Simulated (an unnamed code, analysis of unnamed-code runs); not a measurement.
# V_S in MgS (Fm-3m), charge +1, part 2 of 2

One charge state (+1) of a vacancy in MgS (Fm-3m), run in a cell of 32 host atoms with 1 S taken out.

unnamed code; plane-wave PAW DFT, PBEsol; relaxation and single points of a defect supercell at fixed charge in a uniform background.

So far: The starting structure; Geometry, PBEsol.

## 3. Single point

Level of this step: plane-wave PAW DFT, PBEsol; single point of a charged defect supercell on the structure relaxed with PBEsol (unnamed code).

The relaxed structure is kept and the sampling changed to a 2×2×2 shifted mesh. This run also reports how far each state near the gap is spread, and the spin density at the nuclei.

The sampling is now a 2×2×2 shifted mesh.

qp1_M1.point/input.yaml

```yaml
crystal:
  checkpoint: "../qp1_M1.relax_smeared.run"
  host: checkpoint
total_charge: 1
basis:
  ecutwfc: 420
  xc_grid: 2
hamiltonian:
  xc: pbesol
kpoints:
  mp_grid: { grid: [2, 2, 2], shift: [0.5, 0.5, 0.5] }
magnetization:
  spin_polarized: true
  initial_magnetization: 1
  spin_locking: { lock_magnetization: hard }
scf:
  occupations: { method: fermi_dirac, width: 0.01 }
  max_iter: 80
output:
  forces: true
  eigenvalues: true
  charged_corrections:
    epsilon: 5.53
    static_epsilon: 14.81
    defect_position: [0.5, 0.5, 0.5]
  eigenstates: { localisation: true }
  populations: true
  efg: {}
  band_densities: [{ bands: [v1, v1] }, { bands: [c1, c1] }]
  write_density: true
  write_potential: true
  volumetric_format: npy
checkpoint:
  read: "../qp1_M1.relax_smeared.run"
  write: "../qp1_M1.point.run"
  compress: false
  write_wavefunctions: false
  write_every: 100000
```

On the command line:

```console
$ dft run input.yaml --threads 4 --pin off --max-ram 7536MiB --backend cpu --events-out ev --progress --plain --runs-dir out
```

Numbers of over 12 decimals in the logs are rounded to 6 here.

Log:

```text
[...]
crystal.checkpoint: the structure is that of <dir>, a `relax` run, at its step 4: its result, under pbesol at a charge of 1 e; 31 atoms read, 0 with a starting moment; crystal.structure_sha256 for this input is
[...]
Crystal: 31 atoms, lattice volume = 556.580 Å³
Basis set: ecut = 420 eV, 10833 PW (Γ), exchange–correlation on 120×120×120 points (8 copies of the dense FFT grid, shifted against one another)
Bands: 156, of which v1, the nominal top of the filled ones, is band 125 counted from 1 (124 counted from 0)
Symmetry: 1 space group operations
[...]
k-points: 4 of 8 (time reversal used)
[...]
Starting moments: Σ|m| = 1 μB on 31 of 31 sites; this step starts from the density that it was given
[...]
SCF iter   7: F=-43917.555227 eV  HF=-43917.555227 eV  |F-HF|=1.46e-11  |Δ(HF+E_count)|=   7.09e-9  Δρ=3.43e-7 (↑3.43e-7 ↓2.68e-7)  dr2=2.06e-9  dr2_m=5.08e-11  M=1.000 μB ∫|m|=1.026 μB  ethr=4.02e-11  ⟨swp⟩=7.5  Hψ=6454  notcnv=0
SCF 1 converged in 7 iterations: F = -43917.555227 eV  dr2 = 2.06e-9
[...]
SCF converged after 7 iterations
Stability checked in part: among states of this total moment the steps that led to this state did not find it unstable. No probe was made; neither looks for a lower state of another moment (fixed_total_moment; see scf.lower_state_search)
Magnetization: 1.0000 μB (125.0000 up, 124.0000 down)
Absolute magnetization: 1.0250 μB (∫|ρ↑−ρ↓|, with the PAW one-centre terms)
[...]
Per-site moments (μB) at R_I (Å): [(0.00311183, 1.068761), (0.00367659, 1.068723), (0.00310949, 1.068528), [... 28 left out ...]
Free energy (F): -43917.555227 eV
[...]
Internal energy: -43917.555227 eV  (E = F + TS)
E sigma→0 (E₀):  -43917.555227 eV
Fermi energy:    8.149630 (↑ 8.601721, ↓ 7.172324) eV
[...]
--- Forces (eV/Å), atoms counted from 1 ---
  atom   1  Mg    -0.00148200    -0.00148494    -0.00102070
  atom   2  Mg    -0.00023067    -0.00132046     0.00222484
  [... 3 atoms left out ...]
  atom   6  Mg     0.00051525    -0.00121942     0.13462873
  atom   7  Mg     0.00168487     0.13410056     0.00065735
  [... 2 atoms left out ...]
  atom  10  Mg     0.13514032     0.00028334    -0.00048272
  [... 1 atom left out ...]
  atom  12  Mg    -0.13349606     0.00143097     0.00038992
  [... 2 atoms left out ...]
  atom  15  Mg    -0.00093320    -0.13417079    -0.00188654
  atom  16  Mg     0.00131326    -0.00114822    -0.13531599
  [... 3 atoms left out ...]
  atom  20  S     -0.00394234     0.04853282     0.04371508
  [... 1 atom left out ...]
  atom  22  S     -0.05051500    -0.05239208    -0.00024462
  [... 6 atoms left out ...]
  atom  29  S     -0.05704332     0.05285906    -0.00002847
  atom  30  S     -0.05277869     0.00350650     0.04569483
  [... 1 atom left out ...]
  max |Σ_I F_I| component: 2.90e-7 eV/Å
--- PAW observables at the nuclei: V_zz in 10²¹ V/m², potentials from the cell's mean, atoms counted from 1 ---
  [... 10 lines on atoms farther from the defect left out ...]
  atom   6  Mg V_zz =    +0.887186   η = 0.0035   by run symmetry: allowed
            electrostatic potential = -1100.543870 V   contact ρ = 7762.399863 e/Å³   contact ρ_s (e/Å³): all electrons +0.214744, valence +0.212693
  atom   7  Mg V_zz =    +0.889982   η = 0.0179   by run symmetry: allowed
[...]
atom  10  Mg V_zz =    +0.889167   η = 0.0233   by run symmetry: allowed
[...]
atom  12  Mg V_zz =    +0.888470   η = 0.0191   by run symmetry: allowed
[...]
atom  15  Mg V_zz =    +0.890804   η = 0.0353   by run symmetry: allowed
[...]
atom  16  Mg V_zz =    +0.887469   η = 0.0111   by run symmetry: allowed
[...]
atom  20  S  V_zz =    +1.361868   η = 0.5602   by run symmetry: allowed
[...]
atom  22  S  V_zz =    +1.359833   η = 0.5713   by run symmetry: allowed
[...]
atom  29  S  V_zz =    +1.368126   η = 0.5591   by run symmetry: allowed
[...]
atom  30  S  V_zz =    +1.362468   η = 0.5592   by run symmetry: allowed
[...]
--- Charged-cell corrections in eV (Makov–Payne, q = +1.000 e, ε = 5.530 of the electrons, 14.810 with the ions) ---
[...]
E_corr1          = +0.457180  (monopole, q²α_M/2εL)
  F Makov-Payne    = n/a  (the rows are of the electrons' constant alone; dft place-levels tells what screens the charge)
[...]
--- Band table (eV; the first three rows and the last of 8) ---
[...]
[... further k-points left out ...]
--- Löwdin populations: 31 sites ---
  site symbol       q [e]    m [muB]
     0     Mg      8.5617     0.0065
     1     Mg      8.5579     0.0014
  [... 3 atoms left out ...]
     5     Mg      8.6131     0.0668
     6     Mg      8.6131     0.0667
  [... 2 atoms left out ...]
     9     Mg      8.6128     0.0664
  [... 1 atom left out ...]
    11     Mg      8.6132     0.0669
  [... 2 atoms left out ...]
    14     Mg      8.6130     0.0667
    15     Mg      8.6131     0.0668
  [... 3 atoms left out ...]
    19      S      7.2658     0.0120
  [... 1 atom left out ...]
    21      S      7.2657     0.0120
  [... 6 atoms left out ...]
    28      S      7.2657     0.0120
    29      S      7.2657     0.0120
  [... 1 atom left out ...]
  spilling = 0.010759 (of n_electrons = 249.000000)
--- Band densities, each state counted as filled ---
  window                                       electrons  max residual (eV)  cut levels
  bands: [v1, v1]                    1.000000 + 1.000000             1.5e-4           0
  bands: [c1, c1]                    1.000000 + 1.000000             2.8e-4           2
```

The job ended after 19 s (4 threads of Intel Xeon 6975P-C (Granite Rapids), shared host; peak memory 2.1 GiB).

Under PBEsol at a 2×2×2 shifted mesh the largest force component on this structure is 0.14 eV/Å, so it isn't at rest in these settings.

From eigenstates.tsv, first k-point; energies on the run's zero. The participation number counts the atoms that a state is spread over, of 31; bands count from 0.

```tsv
spin	band	energy (eV)	occupation	participation	largest share on	share
down	118	5.514	1.00	14.6	S24	0.11
down	119	5.766	1.00	17.6	S19	0.08
down	120	5.766	1.00	17.6	S17	0.10
down	121	5.812	1.00	16.9	S22	0.09
down	122	5.812	1.00	16.9	S21	0.08
down	123	5.813	1.00	17.0	S25	0.08
down	124	8.521	0.00	15.1	Mg6	0.10
down	125	10.360	0.00	22.6	Mg10	0.08
down	126	10.361	0.00	21.1	Mg7	0.10
down	127	10.361	0.00	20.9	Mg6	0.10
down	128	10.448	0.00	17.4	Mg5	0.13
up	119	5.756	1.00	17.6	S19	0.09
up	120	5.756	1.00	17.6	S17	0.10
up	121	5.803	1.00	16.9	S22	0.09
up	122	5.803	1.00	16.9	S21	0.08
up	123	5.803	1.00	17.0	S25	0.08
up	124	7.611	1.00	13.9	Mg12	0.10
up	125	10.165	0.00	11.4	Mg6	0.18
up	126	10.166	0.00	15.3	Mg7	0.13
up	127	10.167	0.00	16.8	Mg12	0.12
up	128	10.436	0.00	17.3	Mg5	0.13
up	129	10.436	0.00	19.6	Mg14	0.11
```

Under PBEsol at the first k-point of a 2×2×2 shifted mesh, the highest filled state is spin up, spread over 14 of 31 atoms, and the lowest empty one, 0.91 eV above it, is spin down, spread over 15 of 31 atoms.

Valence electrons by atom (Löwdin), nearest atoms first, with the excess over far atoms of the same element, which can also hold differences between inequivalent host sites (the log counts sites from 0):

```tsv
atom	distance from the centre (Å)	electrons	excess
Mg16	2.68	8.613	0.054
Mg15	2.68	8.613	0.054
Mg10	2.68	8.613	0.053
Mg7	2.69	8.613	0.054
Mg12	2.69	8.613	0.054
Mg6	2.69	8.613	0.054
S29	3.61	7.266	-0.013
S30	3.61	7.266	-0.013
```

The atoms' spheres hold 0.24 of the 1 μB, none over 0.02 μB.

Contact couplings A = (2/3) μ0 ge μB gN μN ρs / (2S h), for each element's most abundant magnetic isotope:

```tsv
atom	isotope	distance from the centre (Å)	contact spin density (e/Å³)	A (MHz)
Mg12	25Mg	2.69	0.215	-8.7
Mg16	25Mg	2.68	0.215	-8.7
Mg6	25Mg	2.69	0.215	-8.7
Mg7	25Mg	2.69	0.214	-8.7
Mg15	25Mg	2.68	0.214	-8.7
Mg10	25Mg	2.68	0.213	-8.6
S31	33S	3.62	0.0992	5.0
S29	33S	3.61	0.0989	5.0
S24	33S	3.63	0.0988	5.0
S28	33S	3.62	0.0985	5.0
```

Spin density in the ac plane at fractional y = 0.500, through the centre, with atoms of Mg and S within 0.45 Å of it.

Ten even steps from '0' (-0.02 × 1e-2 e/Å³) to '9' (3.75 × 1e-2 e/Å³), each cell a mean:
```
0000000000000000000000000
0000000000000000000000000
0000000000000000000000000
0000010000000000000000000
0000120000000000000000000
0000110010000001100000000
0000000000001223210000000
0000011000123455431000000
0000000001356677642000000
0000000013578888642000000
0000000135789998631000000
0000000146899997531000000
0000000247899986420000000
0000001357899875310000000
0000001357877653100000000
0000001356655431000100000
0000000134332210001000000
0000000011111000010000000
0000000000000000000111000
0000000000000000000110000
0000000000000000000000000
0000000000000000000000000
0000000000000000000000000
0000000000000000000000000
```
Columns run along a (9.0 Å), rows up along c (9.0 Å). Atoms in or near the plane, at fractional coordinates: Mg at (0.00, 0.50), Mg at (0.24, 0.24), Mg at (0.50, 0.00), Mg at (0.76, 0.76), S at (0.00, 0.00), S at (0.25, 0.75), S at (0.75, 0.25).

Valence density in the ac plane at fractional y = 0.500, through the centre, with atoms of Mg and S within 0.45 Å of it. It is the smooth field of the valence electrons, not physical close to the nuclei.

Ten steps, logarithmic in the rise over the least value, from '_' (0 e/Å³) to '@' (23 e/Å³), each cell a mean:
```
----::..____________::##@@##::____________..::----
--::..______________..====::______________..::----
::..______............____________________..::::::
________..::----::::..______________..----........
______..::--------::..____________::**%%**::______
______..----::----::______________++@@@@##::______
____..::----::----..______________++%%%%--________
____..::--------::..______________..--::__________
____....::::::....________________________________
::............____________________________________
##**::________________________________________..++
@@##::________________________________________==%%
%%++..______________________________________..++%%
--..________________________________________..::==
____________________________________..........____
________________________________..::::----::..____
__________==**++..______________::--------::..____
________--%%@@##::____________..::--::::--::..____
________==@@@@**..____________..----------::______
______..--**++::______________..::------::..______
............__________________..::::::....______..
----::....______________..::..........________..::
------::______________--**##==______________..::--
..----..____________..##@@@@++____________..::----
```
Columns run along a (9.0 Å), rows up along c (9.0 Å). Atoms in or near the plane, at fractional coordinates: Mg at (0.00, 0.50), Mg at (0.24, 0.24), Mg at (0.50, 0.00), Mg at (0.76, 0.76), S at (0.00, 0.00), S at (0.25, 0.75), S at (0.75, 0.25).

Electrostatic potential energy in the ac plane at fractional y = 0.500, through the centre, with atoms of Mg and S within 0.45 Å of it. With pseudopotentials it is smooth inside the atoms' cores, unlike the true potential.

Ten even steps from '0' (-53 eV) to '9' (11 eV), each cell a mean:
```
3489999998610168999999743
5799999999755789999999854
8999999999888999999888888
9999987678999999987668899
9999853358999999973027899
9999634358999999840017999
9998534369999999840158999
9998644689999999875689999
9999888999999999988999999
7789999999999999999999998
1378999999999999999999974
0169999999999999999999850
0489999999999999999999840
5899999999999999999999864
8999999999999999999999988
9999987789999999997668999
9999852378999999963347999
9998600168999999744437999
9998400379999999634358999
9998634789999999754689999
9998878999999999888999999
6689999999987778999999998
3369999999862158999999974
4369999999720048999999853
```
Columns run along a (9.0 Å; values clipped at the 3rd and 97th percentile), rows up along c (9.0 Å). Atoms in or near the plane, at fractional coordinates: Mg at (0.00, 0.50), Mg at (0.24, 0.24), Mg at (0.50, 0.00), Mg at (0.76, 0.76), S at (0.00, 0.00), S at (0.25, 0.75), S at (0.75, 0.25).

From the caveats of place-levels on the PBEsol run of this state at a 2×2×2 shifted mesh, each cut to its opening words:

- charge +1 (1 μB): its alignment with the host at atomic sites is doubtful: the mean over the far sites moves by +0.2329 eV from their farther parts to their nearer, more than [...]

## 4. Summary of results

```json
{
  "charge": "+1",
  "total moment": "1.00 μB, locked in the input",
  "energy gained in the first finished relaxation of this state as set up": "0.55 eV, from the randomly displaced start",
  "largest displacement from the ideal sites": "0.09 Å",
  "atoms nearest to the centre": "Mg 2.68, Mg 2.68, Mg 2.68, Mg 2.69, Mg 2.69, Mg 2.69 Å",
  "highest filled state at the first k-point": "spin up, spread over 14 of 31 atoms",
  "lowest empty state at the first k-point": "0.91 eV above it, spin down, spread over 15 of 31 atoms",
  "largest contact hyperfine coupling": "-8.7 MHz (25Mg, Mg12)"
}
```

What this shows: At charge +1 the cell relaxes by 0.55 eV from its start (a figure that depends in part on that start) in its first finished relaxation; after the last one (PBEsol) atoms stand up to 0.09 Å from the ideal sites; at the first k-point the highest filled state is spread over 14 of 31 atoms and the lowest empty one lies 0.91 eV above it. place-levels (PBEsol) holds charge +1 at 1 μB. The energy fell by 0.552 eV from the randomly displaced start; against the sites as typed, Mg10 ends farthest off, by 0.09 Å, once the mean shift is taken out. Against a neutral run at the same places, place-levels reads the difference in charge as narrow (1.11 Å where it is widest against the cell, wide from 1.27 Å); the carrier so read can be that of either run. What this leaves open: the images are only 9.0 Å apart; PBEsol makes the gap too small and tends to spread out bound carriers; force components of up to 0.14 eV/Å remain in a run at the final settings.

[Logs are printed without paths, hosts, clocks, repeated set-up lines and the standing remarks that a program may print on its own settings, such as how far it seeks lower states.]

[Hosts, paths, dates, database ids (printed as entryN), source tags and the programs' standing remarks are cut or masked in the printed files.]

[A defect's name tells the site on which it was built; relaxed atoms can leave that site.]

[For some hosts the program warned that the k-mesh of the response run may be too coarse for force constants and the static dielectric constant; such warnings are not shown here.]
